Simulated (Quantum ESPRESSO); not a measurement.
# Bands by layer and vacuum level of monolayer H-MoS2, part 9 of 11

Aim: the bands that angle-resolved photoemission would see on monolayer H-MoS2, and the vacuum level.

What experiments report for this system:
- Band energy, valence band maximum at K above that at Gamma: 0.16 eV (scanning tunnelling spectroscopy; monolayer grown on HOPG; 77 K; Difference of STS thresholds assigned to K and Gamma; monolayer on graphite). “Determination of band alignment in the single-layer MoS2/WSe2 heterojunction”, 2015, pmc:4518320.
- Spin–orbit splitting, valence band splitting at K: 144 meV (ARPES, EDC fit, hv=31 eV; MBE-grown epitaxial monolayer islands on graphene/Ir(111); 20 K; From a fit to the energy distribution curve at K; supported on graphene/Ir(111)). “Narrow photoluminescence peak of epitaxial MoS2 on graphene/Ir(111)”, 2018, arxiv:1809.01886.
- Spin–orbit splitting, valence band splitting at K: 149 meV (nano-ARPES; CVD-grown monolayer transferred onto Au film, annealed in UHV; monolayer transferred onto Au film, substrate interaction renormalizes the bands; not freestanding). “Spectral functions of CVD grown MoS2 monolayers after chemical transfer onto Au surface”, 2020, arxiv:2008.02548.

Quantum ESPRESSO 7.5; DFT, PBE, plane waves, ultrasoft GBRV pseudopotentials, scalar-relativistic (the session's first sound run).

So far. Step 2 (The crystal that the slab is cut from: self-consistent …): At this level the gap is 0.89 eV on the k-mesh of the self-consistent run, which can miss the band edges. Step 11 (With spin–orbit coupling): On this path the gap is direct, 1.65 eV, with the valence top at K and the conduction bottom at K.

## 12. With PBEsol: self-consistent run

This step: DFT, PBEsol, plane waves, ultrasoft GBRV pseudopotentials, scalar-relativistic (Quantum ESPRESSO 7.5).

The run is repeated with PBEsol on the same cell, to see how much the levels hang on the functional.

The input, scf.in:

```
&control
  calculation = 'scf'
  prefix = 'pes'
  outdir = './tmp'
  pseudo_dir = './pp'
  tprnfor = .true.
/
&system
  ibrav = 0
  nat = 3
  ntyp = 2
  ecutwfc = 40.0
  ecutrho = 200.0
  occupations = 'smearing'
  nbnd = 21
  smearing = 'fd'
  degauss = 0.00147
/
&electrons
  conv_thr = 3e-09
  mixing_beta = 0.3
  electron_maxstep = 120
  mixing_mode = 'local-TF'
/
ATOMIC_SPECIES
S 32.0600 s_pbesol_v1.4.uspp.F.UPF
Mo 95.9500 mo_pbesol_v1.uspp.F.UPF
CELL_PARAMETERS angstrom
 3.168999940 0.000000000 0.000000000
 -1.584499970 2.744433170 0.000000000
 0.000000000 0.000000000 18.130295470
ATOMIC_POSITIONS crystal
S 0.666666670 0.333333330 0.586144250
Mo 0.333333330 0.666666670 0.500000000
S 0.666666670 0.333333330 0.413855750
K_POINTS automatic
12 12 1 0 0 0
```

Started as:

```
$ OMP_NUM_THREADS=1 mpirun -n 8 pw.x -nk 8 -in scf.in > scf.out
```

Output:

```text
[banner, memory and clock lines left out]
Program PWSCF v.7.5 starts

          URL

     Message from routine setup:
     using ibrav=0 with symmetry is DISCOURAGED, use correct ibrav instead

     G-vector sticks info

     bravais-lattice index     =            0
     lattice parameter (alat)  =       5.9885  a.u.
     unit-cell volume          =    1064.0851 (a.u.)^3
     number of atoms/cell      =            3
     number of atomic types    =            2
     number of electrons       =        26.00
     number of Kohn-Sham states=           21
     kinetic-energy cutoff     =      40.0000  Ry
     charge density cutoff     =     200.0000  Ry
     scf convergence threshold =      3.0E-09
     mixing beta               =       0.3000
     number of iterations used =            8  local-TF  mixing
     Exchange-correlation= SLA  PW   PSX  PSC
                           (   1   4  10   8   0   0   0)

     celldm(1)=   5.988542  celldm(2)=   0.000000  celldm(3)=   0.000000
     celldm(4)=   0.000000  celldm(5)=   0.000000  celldm(6)=   0.000000

     crystal axes: (cart. coord. in units of alat)
               a(1) = (   1.000000   0.000000   0.000000 )
               a(2) = (  -0.500000   0.866025   0.000000 )
               a(3) = (   0.000000   0.000000   5.721141 )

     reciprocal axes: (cart. coord. in units 2 pi/alat)
               b(1) = (  1.000000  0.577351 -0.000000 )
               b(2) = (  0.000000  1.154701  0.000000 )
               b(3) = (  0.000000 -0.000000  0.174790 )

     PseudoPot. # 1 for S  read from file:
     ./pp/s_pbesol_v1.4.uspp.F.UPF
     Pseudo is Ultrasoft + core correction, Zval =  6.0
     Generated by new atomic code, or converted to UPF format
     Using radial grid of  907 points,  6 beta functions with:
                l(1) =   0
                l(2) =   0
                l(3) =   1
                l(4) =   1
                l(5) =   2
                l(6) =   2
     Q(r) pseudized with  8 coefficients,  rinner =    1.300   1.300   1.300
                                                       1.300   1.300

     PseudoPot. # 2 for Mo read from file:
     ./pp/mo_pbesol_v1.uspp.F.UPF
     Pseudo is Ultrasoft + core correction, Zval = 14.0
     Generated by new atomic code, or converted to UPF format
     Using radial grid of  889 points,  6 beta functions with:
                l(1) =   0
                l(2) =   0
                l(3) =   1
                l(4) =   1
                l(5) =   2
                l(6) =   2
     Q(r) pseudized with  6 coefficients,  rinner =    1.000   1.000   1.000
                                                       1.000   1.000

     atomic species   valence    mass     pseudopotential
     S                 6.00    32.06000     S ( 1.00)
     Mo               14.00    95.95000     Mo( 1.00)

     12 Sym. Ops. (no inversion) found

   Cartesian axes

     site n.     atom                  positions (alat units)
         1        S      tau(   1) = (   0.5000000   0.2886750   3.3534139  )
         2        Mo     tau(   2) = (  -0.0000000   0.5773500   2.8605705  )
         3        S      tau(   3) = (   0.5000000   0.2886750   2.3677271  )

     number of k points=    19  Fermi-Dirac smearing, width (Ry)=  0.0015
                       cart. coord. in units 2pi/alat
        k(    1) = (   0.0000000   0.0000000   0.0000000), wk =   0.0138889
        k(    2) = (   0.0000000   0.0962251   0.0000000), wk =   0.0833333
        k(    3) = (   0.0000000   0.1924502   0.0000000), wk =   0.0833333
        k(    4) = (   0.0000000   0.2886753   0.0000000), wk =   0.0833333
        k(    5) = (   0.0000000   0.3849004   0.0000000), wk =   0.0833333
        k(    6) = (   0.0000000   0.4811254   0.0000000), wk =   0.0833333
        k(    7) = (   0.0000000  -0.5773505   0.0000000), wk =   0.0416667
        k(    8) = (   0.0833333   0.1443376   0.0000000), wk =   0.0833333
        k(    9) = (   0.0833333   0.2405627   0.0000000), wk =   0.1666667
        k(   10) = (   0.0833333   0.3367878   0.0000000), wk =   0.1666667
        k(   11) = (   0.0833333   0.4330129   0.0000000), wk =   0.1666667
        k(   12) = (   0.0833333   0.5292380   0.0000000), wk =   0.1666667
        k(   13) = (   0.1666667   0.2886753   0.0000000), wk =   0.0833333
        k(   14) = (   0.1666667   0.3849004   0.0000000), wk =   0.1666667
        k(   15) = (   0.1666667   0.4811254   0.0000000), wk =   0.1666667
        k(   16) = (   0.1666667   0.5773505   0.0000000), wk =   0.0833333
        k(   17) = (   0.2500000   0.4330129   0.0000000), wk =   0.0833333
        k(   18) = (   0.2500000   0.5292380   0.0000000), wk =   0.1666667
        k(   19) = (   0.3333333   0.5773505   0.0000000), wk =   0.0277778

     Dense  grid:    50933 G-vectors     FFT dimensions: (  27,  27, 160)

     Smooth grid:    36161 G-vectors     FFT dimensions: (  25,  25, 144)

     Initial potential from superposition of free atoms

     starting charge      25.9990, renormalised to      26.0000

     negative rho (up, down):  2.441E-03 0.000E+00
     Starting wfcs are   21 randomized atomic wfcs

     per-process dynamical memory:    51.2 Mb

     Self-consistent Calculation

     iteration #  1     ecut=    40.00 Ry     beta= 0.30
     Davidson diagonalization with overlap
     ethr =  1.00E-02,  avg # of iterations =  7.1

     Threshold (ethr) on eigenvalues was too large:
     Diagonalizing with lowered threshold

     Davidson diagonalization with overlap
     ethr =  4.00E-04,  avg # of iterations =  4.2

     negative rho (up, down):  1.419E-03 0.000E+00

     total energy              =    -187.59573158 Ry
     estimated scf accuracy    <       0.12009037 Ry

     iteration #  2     ecut=    40.00 Ry     beta= 0.30
     Davidson diagonalization with overlap
     ethr =  4.62E-04,  avg # of iterations =  1.0

     negative rho (up, down):  2.346E-04 0.000E+00

     total energy              =    -187.55786233 Ry
     estimated scf accuracy    <       0.08593548 Ry

     iteration #  3     ecut=    40.00 Ry     beta= 0.30
     Davidson diagonalization with overlap
     ethr =  3.31E-04,  avg # of iterations =  3.0

     negative rho (up, down):  2.225E-04 0.000E+00

     total energy              =    -187.57351061 Ry
     estimated scf accuracy    <       0.00935169 Ry

     iteration #  4     ecut=    40.00 Ry     beta= 0.30
     Davidson diagonalization with overlap
     ethr =  3.60E-05,  avg # of iterations =  5.3

     negative rho (up, down):  1.705E-04 0.000E+00

     total energy              =    -187.57341580 Ry
[...]
estimated scf accuracy    <       0.00160823 Ry

     iteration #  7     ecut=    40.00 Ry     beta= 0.30
     Davidson diagonalization with overlap
     ethr =  6.19E-06,  avg # of iterations =  4.1

     negative rho (up, down):  1.827E-03 0.000E+00

     total energy              =    -187.57255090 Ry
     estimated scf accuracy    <       0.00084279 Ry

     iteration #  8     ecut=    40.00 Ry     beta= 0.30
     Davidson diagonalization with overlap
     ethr =  3.24E-06,  avg # of iterations =  5.9

     negative rho (up, down):  2.771E-03 0.000E+00

     total energy              =    -187.57264790 Ry
     estimated scf accuracy    <       0.00048799 Ry

     iteration #  9     ecut=    40.00 Ry     beta= 0.30
     Davidson diagonalization with overlap
     ethr =  1.88E-06,  avg # of iterations =  2.9

     negative rho (up, down):  3.207E-03 0.000E+00

     total energy              =    -187.57270184 Ry
     estimated scf accuracy    <       0.00019290 Ry

     iteration # 10     ecut=    40.00 Ry     beta= 0.30
     Davidson diagonalization with overlap
     ethr =  7.42E-07,  avg # of iterations =  4.6

     negative rho (up, down):  2.829E-03 0.000E+00

     total energy              =    -187.57274591 Ry
     estimated scf accuracy    <       0.00007724 Ry

     iteration # 11     ecut=    40.00 Ry     beta= 0.30
     Davidson diagonalization with overlap
     ethr =  2.97E-07,  avg # of iterations =  2.0

     negative rho (up, down):  2.632E-03 0.000E+00

     total energy              =    -187.57275245 Ry
     estimated scf accuracy    <       0.00001743 Ry

     iteration # 12     ecut=    40.00 Ry     beta= 0.30
     Davidson diagonalization with overlap
     ethr =  6.70E-08,  avg # of iterations =  2.0

     negative rho (up, down):  2.625E-03 0.000E+00

     total energy              =    -187.57275495 Ry
     estimated scf accuracy    <       0.00000047 Ry

     iteration # 13     ecut=    40.00 Ry     beta= 0.30
     Davidson diagonalization with overlap
     ethr =  1.81E-09,  avg # of iterations =  4.1

     negative rho (up, down):  2.621E-03 0.000E+00

     total energy              =    -187.57275528 Ry
     estimated scf accuracy    <       0.00000011 Ry

     iteration # 14     ecut=    40.00 Ry     beta= 0.30
     Davidson diagonalization with overlap
     ethr =  4.26E-10,  avg # of iterations =  2.8

     negative rho (up, down):  2.600E-03 0.000E+00

     total energy              =    -187.57275527 Ry
     estimated scf accuracy    <       0.00000021 Ry

     iteration # 15     ecut=    40.00 Ry     beta= 0.30
     Davidson diagonalization with overlap
     ethr =  4.26E-10,  avg # of iterations =  2.1

     negative rho (up, down):  2.598E-03 0.000E+00

     End of self-consistent calculation

          k = 0.0000 0.0000 0.0000 (  4449 PWs)   bands (ev):

   -61.2375 -35.4138 -35.1837 -35.1837 -14.5858 -13.2538  -6.1398  -3.0749
    -3.0749  -2.2607  -1.9495  -1.9494  -0.4939   2.3382   2.3382   2.6057
     2.6057   4.5809   4.9910   5.4814   5.9948

          k = 0.0000 0.0962 0.0000 (  4479 PWs)   bands (ev):

   -61.2348 -35.4085 -35.2107 -35.1898 -14.4805 -13.2104  -6.0203  -3.3091
    -2.9651  -2.7479  -2.1162  -1.6218  -0.5428   2.1953   2.3126   2.4856
     2.5218   4.7362   5.1285   5.7580   6.3540

          k = 0.0000 0.1925 0.0000 (  4521 PWs)   bands (ev):

   -61.2275 -35.3940 -35.2840 -35.2065 -14.1809 -13.0873  -5.7201  -3.8441
    -3.4042  -2.6586  -2.5081  -1.5322  -0.7725   1.8537   2.1319   2.2074
     2.9412   5.1532   5.5310   6.2131   7.3824

          k = 0.0000 0.2887 0.0000 (  4526 PWs)   bands (ev):

   -61.2175 -35.3828 -35.3741 -35.2293 -13.7368 -12.9062  -5.5070  -4.2945
    -4.0722  -2.9466  -2.2286  -1.7843  -1.2085   1.7148   1.9329   2.4577
     3.3724   5.8047   6.1665   6.7654   7.9974

          k = 0.0000 0.3849 0.0000 (  4514 PWs)   bands (ev):

   -61.2075 -35.4800 -35.3542 -35.2519 -13.2374 -12.7067  -5.7601  -4.6902
    -4.3824  -3.3151  -2.0892  -1.7984  -1.4630   1.7894   1.8885   2.9463
     3.6832   6.6041   6.9043   7.2657   7.5128

          k = 0.0000 0.4811 0.0000 (  4548 PWs)   bands (ev):

   -61.2002 -35.5503 -35.3395 -35.2684 -12.8203 -12.5460  -6.1444  -5.1425
    -4.4835  -3.5541  -2.2815  -1.5009  -1.2860   1.7961   2.1764   3.2969
     3.8509   6.1597   7.2342   7.4273   8.2061

          k = 0.0000-0.5774 0.0000 (  4552 PWs)   bands (ev):

   -61.1975 -35.5759 -35.3342 -35.2744 -12.6525 -12.4834  -6.3090  -5.3100
    -4.5624  -3.6364  -2.3428  -1.4002  -1.1139   1.8308   2.3414   3.4056
     3.9016   5.6381   7.3257   7.7408   8.4974

          k = 0.0833 0.1443 0.0000 (  4522 PWs)   bands (ev):

   -61.2299 -35.3986 -35.2595 -35.2026 -14.2779 -13.1271  -5.8066  -3.6864
    -3.1839  -2.7653  -2.5044  -1.4249  -0.6825   1.9593   2.0444   2.2714
     2.8642   5.0196   5.3992   6.0931   7.1063

          k = 0.0833 0.2406 0.0000 (  4529 PWs)   bands (ev):

[...]
3.3371   5.5567   5.9234   6.5982   8.1421

          k = 0.0833 0.3368 0.0000 (  4528 PWs)   bands (ev):

[...]
3.7015   6.3149   6.6479   7.2220   7.9832

          k = 0.0833 0.4330 0.0000 (  4549 PWs)   bands (ev):

[...]
3.8366   6.7503   7.3231   7.3595   7.9802

          k = 0.0833 0.5292 0.0000 (  4559 PWs)   bands (ev):

[...]
3.7261   5.8973   7.7530   7.9427   8.5239

          k = 0.1667 0.2887 0.0000 (  4540 PWs)   bands (ev):

[...]
3.7664   6.2110   6.5522   7.1942   8.4382

          k = 0.1667 0.3849 0.0000 (  4538 PWs)   bands (ev):

[...]
3.9929   7.0093   7.3438   7.6401   7.9832

          k = 0.1667 0.4811 0.0000 (  4574 PWs)   bands (ev):

[...]
4.0099   6.5206   8.0733   8.1219   8.7606

          k = 0.1667 0.5774 0.0000 (  4582 PWs)   bands (ev):

   -61.1952 -35.5440 -35.3360 -35.3296 -12.5282 -12.4060  -5.9123  -5.6047
    -4.4394  -3.6194  -2.8270  -2.3496  -0.7838   1.7156   2.6289   3.0410
     3.9670   6.0417   8.6004   8.6661   8.9447

          k = 0.2500 0.4330 0.0000 (  4560 PWs)   bands (ev):

   -61.1975 -35.5038 -35.3492 -35.3342 -12.6821 -12.4600  -5.6387  -5.4390
    -4.0710  -3.7243  -3.4103  -2.0892  -0.9884   1.7401   2.4060   2.6337
     4.1869   7.0351   7.8310   8.1384   8.4995

          k = 0.2500 0.5292 0.0000 (  4592 PWs)   bands (ev):

   -61.1938 -35.5087 -35.3884 -35.3269 -12.4563 -12.3587  -5.7896  -5.5116
    -4.3094  -3.6921  -3.5254  -2.4266  -0.6751   1.4891   2.6767   2.8744
     4.3196   6.5236   7.6917   8.7892   9.3767

          k = 0.3333 0.5774 0.0000 (  4590 PWs)   bands (ev):

   -61.1925 -35.4794 -35.4341 -35.3242 -12.3751 -12.3161  -5.9392  -5.1092
    -4.5924  -4.0158  -3.3676  -2.6144  -0.4804   1.2428   2.5760   3.1349
     4.4818   6.7436   7.0737   9.0872   9.9812

     the Fermi energy is     0.1098 ev

!    total energy              =    -187.57275531 Ry
     estimated scf accuracy    <          2.6E-09 Ry
     smearing contrib. (-TS)   =      -0.00000000 Ry
     internal energy E=F+TS    =    -187.57275531 Ry

     The total energy is F=E-TS. E is the sum of the following terms:
     one-electron contribution =    -971.95153009 Ry
     hartree contribution      =     486.82652179 Ry
     xc contribution           =     -35.97030643 Ry
     ewald contribution        =     333.52255943 Ry

     convergence has been achieved in  15 iterations

     negative rho (up, down):  2.598E-03 0.000E+00

     Forces acting on atoms (cartesian axes, Ry/au):

     atom    1 type  1   force =    -0.00000000   -0.00000000   -0.01056676
     atom    2 type  2   force =     0.00000000    0.00000000    0.00000000
     atom    3 type  1   force =     0.00000000    0.00000000    0.01056676

     Total force =     0.014944     Total SCF correction =     0.000063

     XML data file, charge density, pseudopotentials, collected wavefunctions

                                        0.00s GPU  (     205 calls)
```

It took 13 s on 8 MPI ranks of Arm Neoverse V1, shared host; 1.8 min of CPU time.

This step gave:

```
free energy       : -2552.0573 eV
Fermi energy      : 0.1098 eV
gap on the k-mesh : 1.723 eV
```

## 13. With PBEsol: planar potential

pp.x writes the bare plus Hartree potential and average.x takes its planar mean, whose flat part in the vacuum is the vacuum level.

The input, pp.in:

```
&inputpp
  prefix = 'pes'
  outdir = './tmp'
  filplot = 'v.dat'
  plot_num = 11
/
```

The input, average.in:

```
1
v.dat
1.0
400
3
3.779
```

Started as:

```
$ OMP_NUM_THREADS=1 pp.x -in pp.in > pp.out
$ OMP_NUM_THREADS=1 average.x < average.in > average.out
```

Output:

```text
[banner, memory and clock lines left out]
Program POST-PROC v.7.5 starts

          URL

     ./tmp/pes.save/

     IMPORTANT: XC functional enforced from input :
     Exchange-correlation= PBESOL
                           (   1   4  10   8   0   0   0)
     Any further DFT definition will be discarded
     Please, verify this is what you really want

     G-vector sticks info

     negative rho (up, down):  2.598E-03 0.000E+00

     Calling punch_plot, plot_num =  11
     Writing data to file  v.dat
     Message from routine chdens:
     namelist plot not found or invalid, exiting
```

It took 1.9 s on 1 MPI rank.

This step gave:

```yaml
ionisation_potential_upper_face: 5.990 eV
upper_vacuum_level_less_the_lowest_empty_level_kohn_sham_affinity: 4.266 eV
ionisation_potential_lower_face: 5.990 eV
```

From the valence-band maximum. Table of planar mean, electrostatic potential by z:

z (Å), planar mean, electrostatic potential (eV) and a bar from the least value:
```
      0.0        6.0 ##############################
      0.5        6.0 ##############################
      1.0        6.0 ##############################
      1.5        6.0 ##############################
      2.0        6.0 ##############################
      2.5        6.0 ##############################
      3.0        6.0 ##############################
      3.5        6.0 ##############################
      4.0        6.0 ##############################
      4.5        6.0 ##############################
      5.0        6.0 ##############################
      5.5        5.9 ##############################
      6.0        5.5 ##############################
      6.5        3.8 ############################
      7.0       -4.0 #####################
      7.5      -13.4 ############
      8.0       -7.3 ##################
      8.5      -11.1 ##############
      9.0      -26.8 
      9.5      -15.9 ##########
     10.0       -5.8 ###################
     10.5      -13.0 #############
     11.0       -7.5 ##################
     11.5        2.7 ###########################
     12.0        5.3 #############################
     12.5        5.9 ##############################
     13.0        6.0 ##############################
     13.5        6.0 ##############################
     14.0        6.0 ##############################
     14.5        6.0 ##############################
     15.0        6.0 ##############################
     15.5        6.0 ##############################
     16.0        6.0 ##############################
     16.5        6.0 ##############################
     17.0        6.0 ##############################
     17.5        6.0 ##############################
     18.0        6.0 ##############################
```

[end of part 9 of 11]

[Logs are printed without paths, hosts, clocks, repeated set-up lines and the standing remarks that a program may print on its own settings, such as how far it seeks lower states.]

[Hosts, paths, dates, database ids (printed as entryN), source tags and the programs' standing remarks are cut or masked in the printed files.]

[Maps of the electrostatic potential energy from the unnamed code leave out the sawtooth potential of an applied field or a dipole correction, so their vacuum need not be flat; work functions include it.]
